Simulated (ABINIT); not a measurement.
BaLiF3 (Pm-3m), treated twice.

```cif
data_structure
_symmetry_space_group_name_H-M 'P 1'
_symmetry_Int_Tables_number 1
_cell_length_a 3.9886
_cell_length_b 3.9886
_cell_length_c 3.9886
_cell_angle_alpha 90.000
_cell_angle_beta 90.000
_cell_angle_gamma 90.000
_cell_volume 63.45
loop_
_atom_site_label
_atom_site_type_symbol
_atom_site_fract_x
_atom_site_fract_y
_atom_site_fract_z
_atom_site_occupancy
Ba1 Ba 0.00000 0.00000 0.00000 1
Li2 Li 0.50000 0.50000 0.50000 1
F3 F 0.00000 0.50000 0.50000 1
F4 F 0.50000 0.50000 0.00000 1
F5 F 0.50000 0.00000 0.50000 1
```

The cell and positions are those that the Materials Project relaxed with its own functionals (PBE, PBE+U or r2SCAN), kept fixed. Spin-orbit coupling is left out unless a run names it.

The first (ABINIT, G0W0 on LDA, norm-conserving files, 2×2×2 mesh, 59 bands, screening to 106.1 eV, Godby-Needs plasmon pole) moved the gap on the mesh from 6.55 eV to 10.01 eV.

**Question.** What gap does the second give (ABINIT, evGW on LDA, norm-conserving files, 2×2×2 mesh, 59 bands, screening to 106.1 eV, Godby-Needs plasmon pole, carried to self-consistency)?

11.46 eV, that is +1.45 eV from the first. Updating W too weakens the screening and widens the gap further.

The 2×2×2 mesh is coarse for this cell, which bears on the long-range parts of exchange and screening.

This is the ideal cubic cell; many perovskites, halides above all, are cubic only on average, and local tilts or off-centring can widen the gap.

Wall times in the study that this comes from, which may hold more runs than are used here (ABINIT, LDA, BaLiF3, 5 atoms, cutoff 36 Ha), all on 4 MPI ranks of Arm Neoverse N1, shared host:

| run | k-mesh | bands | screening cutoff | frequencies | runs | wall time |
| --- | --- | --- | --- | --- | --- | --- |
| SCF | 6×6×6 | – | – | – | 1 | 38 s |
| states at fixed density | 2×2×2 | 63 | – | – | 1 | 16 s |
| screening | 2×2×2 | 59 | 3.9 Ha | plasmon pole | 1 | 10 s |
| G0W0 self-energy | 2×2×2 | 59 | 3.9 Ha | plasmon pole | 1 | 5.6 s |
| screening, one cycle | 2×2×2 | 59 | 3.9 Ha | plasmon pole | 8 | 6.5 to 8 s each |
| evGW self-energy, one cycle | 2×2×2 | 59 | 3.9 Ha | plasmon pole | 4 | 30 to 31 s each |

Each time is that of one step. Some steps read the files of earlier runs, which need not all be listed here.

[Paths, hosts, dates, memory and timing lines, banners, echoed tables and standing remarks are left out of the program output.]

[Logs are printed without paths, hosts, clocks, repeated set-up lines and the standing remarks that a program may print on its own settings, such as how far it seeks lower states.]

[Runs of the session that timed out or met a known fault of the program may be left out.]

[Hosts, paths, dates, database ids (printed as entryN), source tags and the programs' standing remarks are cut or masked in the printed files.]

[G0W0 gaps are taken among the corrected bands and points alone; a level outside them can change the order at an edge.]

[Where the unnamed code stands beside ABINIT at settings called matched, ABINIT's density can come from a denser mesh and the files from another edition; pairs whose starting gaps differed by over 0.03 eV were left out, so agreement reads better than it is.]
